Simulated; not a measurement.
**BP (F-43m): H_P, q = +2**

Wanted: the geometry of H_P at charge +2 in BP (F-43m), and the states that it brings. We take a cell of 54 host atoms with 1 P taken out and 1 H put in.

Program: an electronic-structure code. Level of theory: plane-wave PAW DFT, r2SCAN and PBEsol; relaxation and single points of a defect supercell at fixed charge in a uniform background. Results are calculated unless marked as measured.

Report form: the programs' logs are mostly left out.

## Step 1: Starting point

The cell holds 54 atoms: 27 B, 26 P and 1 H. Cell: a = 9.623 Å, b = 9.623 Å, c = 9.623 Å, α = 60.0°, β = 60.0°, γ = 60.0°. It derives from BP (space group F-43m). Nearest the centre at fractional (0.250, 0.583, 0.583): H10 at 0.00 Å, B35 at 1.96 Å, B17 at 1.96 Å, B29 at 1.96 Å, B33 at 1.96 Å, P16 at 3.21 Å, P22 at 3.21 Å, P6 at 3.21 Å. The cell carries charge +2.

Coordinates:

```xyz
54
Lattice="0.0000 6.8048 6.8048 6.8048 0.0000 6.8048 6.8048 6.8048 0.0000" Properties=species:S:1:pos:R:3 pbc="T T T"
B     0.0000    0.0000    0.0000
P     3.4024    3.4024    3.4024
B     2.2683    2.2683    0.0000
P     5.6707    5.6707    3.4024
B     4.5365    4.5365    0.0000
P     7.9389    7.9389    3.4024
B     2.2683    0.0000    2.2683
P     5.6707    3.4024    5.6707
B     4.5365    2.2683    2.2683
H     7.9389    5.6707    5.6707
B     6.8048    4.5365    2.2683
P    10.2072    7.9389    5.6707
B     4.5365    0.0000    4.5365
P     7.9389    3.4024    7.9389
B     6.8048    2.2683    4.5365
P    10.2072    5.6707    7.9389
B     9.0731    4.5365    4.5365
P    12.4755    7.9389    7.9389
B     0.0000    2.2683    2.2683
P     3.4024    5.6707    5.6707
B     2.2683    4.5365    2.2683
P     5.6707    7.9389    5.6707
B     4.5365    6.8048    2.2683
P     7.9389   10.2072    5.6707
B     2.2683    2.2683    4.5365
P     5.6707    5.6707    7.9389
B     4.5365    4.5365    4.5365
P     7.9389    7.9389    7.9389
B     6.8048    6.8048    4.5365
P    10.2072   10.2072    7.9389
B     4.5365    2.2683    6.8048
P     7.9389    5.6707   10.2072
B     6.8048    4.5365    6.8048
P    10.2072    7.9389   10.2072
B     9.0731    6.8048    6.8048
P    12.4755   10.2072   10.2072
B     0.0000    4.5365    4.5365
P     3.4024    7.9389    7.9389
B     2.2683    6.8048    4.5365
P     5.6707   10.2072    7.9389
B     4.5365    9.0731    4.5365
P     7.9389   12.4755    7.9389
B     2.2683    4.5365    6.8048
P     5.6707    7.9389   10.2072
B     4.5365    6.8048    6.8048
P     7.9389   10.2072   10.2072
B     6.8048    9.0731    6.8048
P    10.2072   12.4755   10.2072
B     4.5365    4.5365    9.0731
P     7.9389    7.9389   12.4755
B     6.8048    6.8048    9.0731
P    10.2072   10.2072   12.4755
B     9.0731    9.0731    9.0731
P    12.4755   12.4755   12.4755
```

Screening for the image-charge correction: ε∞ = 9.31, ε0 = 9.42, computed on the host (DFPT, PBEsol, on the r2SCAN cell), and a cell off the functional's own equilibrium shifts the ionic part.

The cell's shortest repeat is 9.6 Å.

## Step 2: Geometry, r2SCAN

Each atom starts 0.05 Å or so off its site in a random direction: a symmetric start keeps its symmetry, and would miss off-centre moves and Jahn–Teller distortions. Forces are taken on a 2×2×2 shifted mesh. The cell holds 2 electrons fewer than the neutral one, with a uniform background that keeps it neutral on the whole.

Contents of qp2.relax/input.yaml:

```yaml
crystal:
  lattice:
    - [0.0, 2.26826757, 2.26826757]
    - [2.26826757, 0.0, 2.26826757]
    - [2.26826757, 2.26826757, 0.0]
  atoms:
    - { symbol: B, position: [0.0, 0.0, 0.0] }
    - { symbol: P, position: [0.75, 0.75, 0.75] }
  supercell: [3, 3, 3]
  defects: [{ substitution: { at: 9, symbol: H } }]
total_charge: 2
basis:
  ecutwfc: 500
  xc_grid: 2
hamiltonian:
  xc: r2scan
kpoints:
  mp_grid: { grid: [2, 2, 2], shift: [0.5, 0.5, 0.5] }
scf:
  occupations: { method: fixed }
  max_iter: 100
output:
  forces: true
  charged_corrections: { epsilon: 9.31, static_epsilon: 9.42 }
relax:
  f_tol: 0.02
  max_steps: 80
  random_displacement: { amplitude: 0.05, seed: 3560 }
checkpoint:
  write: "../qp2.relax.run"
  compress: false
  write_wavefunctions: true
  write_every: 100000
```

Started as:

```
dft run input.yaml --threads 4 --pin off --max-ram 7536MiB --backend cpu --events-out ev --progress --plain --runs-dir out
```

Run time: 2.5 min. Hardware: 4 threads of Arm Neoverse V2, shared host; peak memory 2.9 GiB.

Step by step:

```tsv
step	energy less that of the first step (eV)	largest force component (eV/Å)
1	0.0000	1.7489
2	-1.7105	1.0201
3	-2.2143	0.6594
4	-2.5424	0.9380
5	-2.8345	0.4733
6	-2.8769	1.1067
7	-2.9607	0.1055
8	-2.9626	0.0118
9	-2.9626	0.0118
```

The atoms that moved most (Å, from the sites as typed, ahead of the random displacement, the mean shift of all atoms taken out):

```tsv
atom	dx	dy	dz	length
H10	0.420	0.420	0.422	0.729
B29	-0.208	0.201	-0.208	0.356
B33	-0.208	-0.208	0.202	0.356
B17	0.201	-0.208	-0.208	0.356
P46	-0.037	-0.011	-0.011	0.040
P4	-0.011	-0.037	-0.011	0.040
P8	-0.011	-0.011	-0.037	0.040
P26	-0.007	0.029	0.004	0.030
```

The largest force component ends at 0.0118 eV/Å, within the tolerance of 0.02 eV/Å. The energy fell by 2.96 eV, counted from the randomly displaced start.

Neighbours of H10 at the end:

```tsv
atom	distance (Å)
B35	1.247
P16	2.632
P28	2.632
P12	2.633
B33	2.654
B17	2.656
B29	2.656
P14	3.293
P26	3.293
P52	3.294
P22	3.294
P48	3.296
P6	3.296
```

Among the atoms that came to bonding distance: B35–H10 1.25 Å (from 1.96).

## Step 3: Levels and charges at this geometry

This run also reports how far each state near the gap is spread.

Contents of qp2.point/input.yaml:

```yaml
crystal:
  checkpoint: "../qp2.relax.run"
  host: checkpoint
total_charge: 2
basis:
  ecutwfc: 500
  xc_grid: 2
hamiltonian:
  xc: r2scan
kpoints:
  mp_grid: { grid: [2, 2, 2], shift: [0.5, 0.5, 0.5] }
scf:
  occupations: { method: fixed }
  max_iter: 100
output:
  forces: true
  eigenvalues: true
  charged_corrections:
    epsilon: 9.31
    static_epsilon: 9.42
    defect_position: [0.25, 0.583333, 0.583333]
  eigenstates: { localisation: true }
  populations: true
checkpoint:
  read: "../qp2.relax.run"
  write: "../qp2.point.run"
  compress: false
  write_wavefunctions: false
  write_every: 100000
```

Wall time 19 s (4 threads); peak memory 2.5 GiB.

From eigenstates.tsv, first k-point; energies on the run's zero. The participation number counts the atoms that a state is spread over, of 54; bands count from 0.

```tsv
spin	band	energy (eV)	occupation	participation	largest share on	share
both	99	7.401	2.00	43.9	B19	0.03
both	100	7.652	2.00	46.4	B43	0.04
both	101	7.652	2.00	46.4	B15	0.04
both	102	7.723	2.00	45.0	B9	0.04
both	103	8.473	2.00	43.2	B9	0.04
both	104	8.473	2.00	43.2	B9	0.04
both	105	8.972	0.00	14.1	B17	0.14
both	106	10.420	0.00	11.5	B29	0.22
both	107	10.420	0.00	11.5	B33	0.26
both	108	10.879	0.00	52.0	P4	0.03
both	109	10.941	0.00	46.8	B33	0.05
```

Under r2SCAN at the first k-point of a 2×2×2 shifted mesh, the highest filled state is spread over 43 of 54 atoms, and the lowest empty one, 0.50 eV above it, is spread over 14 of 54 atoms.

Valence electrons by atom (Löwdin), nearest atoms first, with the excess over far atoms of the same element, which can also hold differences between inequivalent host sites (the log counts sites from 0):

```tsv
atom	distance from the centre (Å)	electrons	excess
H10	0.73	0.956	-
B35	1.98	3.639	-0.006
B29	2.31	3.342	-0.302
B33	2.32	3.342	-0.302
B17	2.33	3.342	-0.302
P28	3.19	4.206	-0.009
P12	3.20	4.206	-0.009
P16	3.20	4.206	-0.009
```

## Step 4: Single point on the relaxed structure, PBEsol

PBEsol on the same structure is run to see how far the result rests on the functional, though not on the errors that semilocal functionals share.

Contents of qp2.pbesol/input.yaml:

```yaml
crystal:
  checkpoint: "../qp2.relax.run"
  host: checkpoint
total_charge: 2
basis:
  ecutwfc: 420
  xc_grid: 2
hamiltonian:
  xc: pbesol
kpoints:
  mp_grid: { grid: [2, 2, 2], shift: [0.5, 0.5, 0.5] }
scf:
  occupations: { method: fermi_dirac, width: 0.01 }
  max_iter: 100
output:
  forces: true
  eigenvalues: true
  charged_corrections:
    epsilon: 9.31
    static_epsilon: 9.42
    defect_position: [0.25, 0.583333, 0.583333]
checkpoint:
  write: "../qp2.pbesol.run"
  compress: false
  write_wavefunctions: false
  write_every: 100000
```

Elapsed: 15 s, on 4 threads; peak memory 2 GiB.

Under PBEsol at a 2×2×2 shifted mesh the largest force component on this structure is 0.18 eV/Å, so it isn't at rest in these settings. Filled and empty levels lie 0.33 eV apart, against 0.50 eV under r2SCAN at the same k-points.

From the caveats of place-levels on the r2SCAN run of this state at a 2×2×2 shifted mesh, each cut to its opening words:

- charge +2: it parts from the run at its places by a charge that spreads by about 1.4 Å along one vector (1.4 Å or more is wide), by its potential at epsilon 9.31, taken [...]
- charge +2: a band-filling correction moves a carrier to the host's band edge, which changes its energy by -0.172 eV
- charge +2: its alignment with the host at atomic sites is doubtful: the mean over the far sites moves by -0.2940 eV from their farther parts to their nearer, more than [...]

## Step 5: Results

- charge: +2
- total moment: none, the run has no spin polarisation
- energy gained in the first finished relaxation of this state as set up: 2.96 eV, from the randomly displaced start
- largest displacement from the ideal sites (r2SCAN): 0.73 Å
- neighbours of H10 (r2SCAN): B 1.25, P 2.63, P 2.63, P 2.63, B 2.65, B 2.66, B 2.66 Å
- move of H10 off its site: 0.73 Å
- highest filled state at the first k-point: spread over 43 of 54 atoms
- lowest empty state at the first k-point: 0.50 eV above it, spread over 14 of 54 atoms

In words: At charge +2 the cell relaxes by 2.96 eV from its start (a figure that depends in part on that start) in its first finished relaxation; after the last one (r2SCAN) atoms stand up to 0.73 Å from the ideal sites; at the first k-point the highest filled state is spread over 43 of 54 atoms and the lowest empty one lies 0.50 eV above it. place-levels (r2SCAN) holds charge +2 at 0 μB (lowest) and 2 μB (0.60 eV over the lowest), and puts (+2/+1) at -0.27 eV (with band filling) above the valence top, with a gap of 1.41 eV. The energy fell by 2.963 eV from the randomly displaced start; against the sites as typed, H10 ends farthest off, by 0.73 Å, once the mean shift is taken out. H10 ends 0.73 Å from where it was put, so the defect's name tells the start alone. Against a neutral run at the same places, place-levels reads the difference in charge as wide (1.39 Å where it is widest against the cell, wide from 1.36 Å); the carrier so read can be that of either run. Under r2SCAN at a 2×2×2 shifted mesh, the place-levels run that reads this state adds a band-filling term of -0.17 eV, which it does where it finds carriers beyond a band edge of the host. Under PBEsol at a 2×2×2 shifted mesh, the place-levels run that reads this state adds a band-filling term of -0.34 eV, which it does where it finds carriers beyond a band edge of the host. Keep in mind: r2SCAN makes the gap too small and tends to spread out bound carriers.

[Logs are printed without paths, hosts, clocks, repeated set-up lines and the standing remarks that a program may print on its own settings, such as how far it seeks lower states.]

[Hosts, paths, dates, database ids (printed as entryN), source tags and the programs' standing remarks are cut or masked in the printed files.]

[A defect's name tells the site on which it was built; relaxed atoms can leave that site.]

[For some hosts the program warned that the k-mesh of the response run may be too coarse for force constants and the static dielectric constant; such warnings are not shown here.]
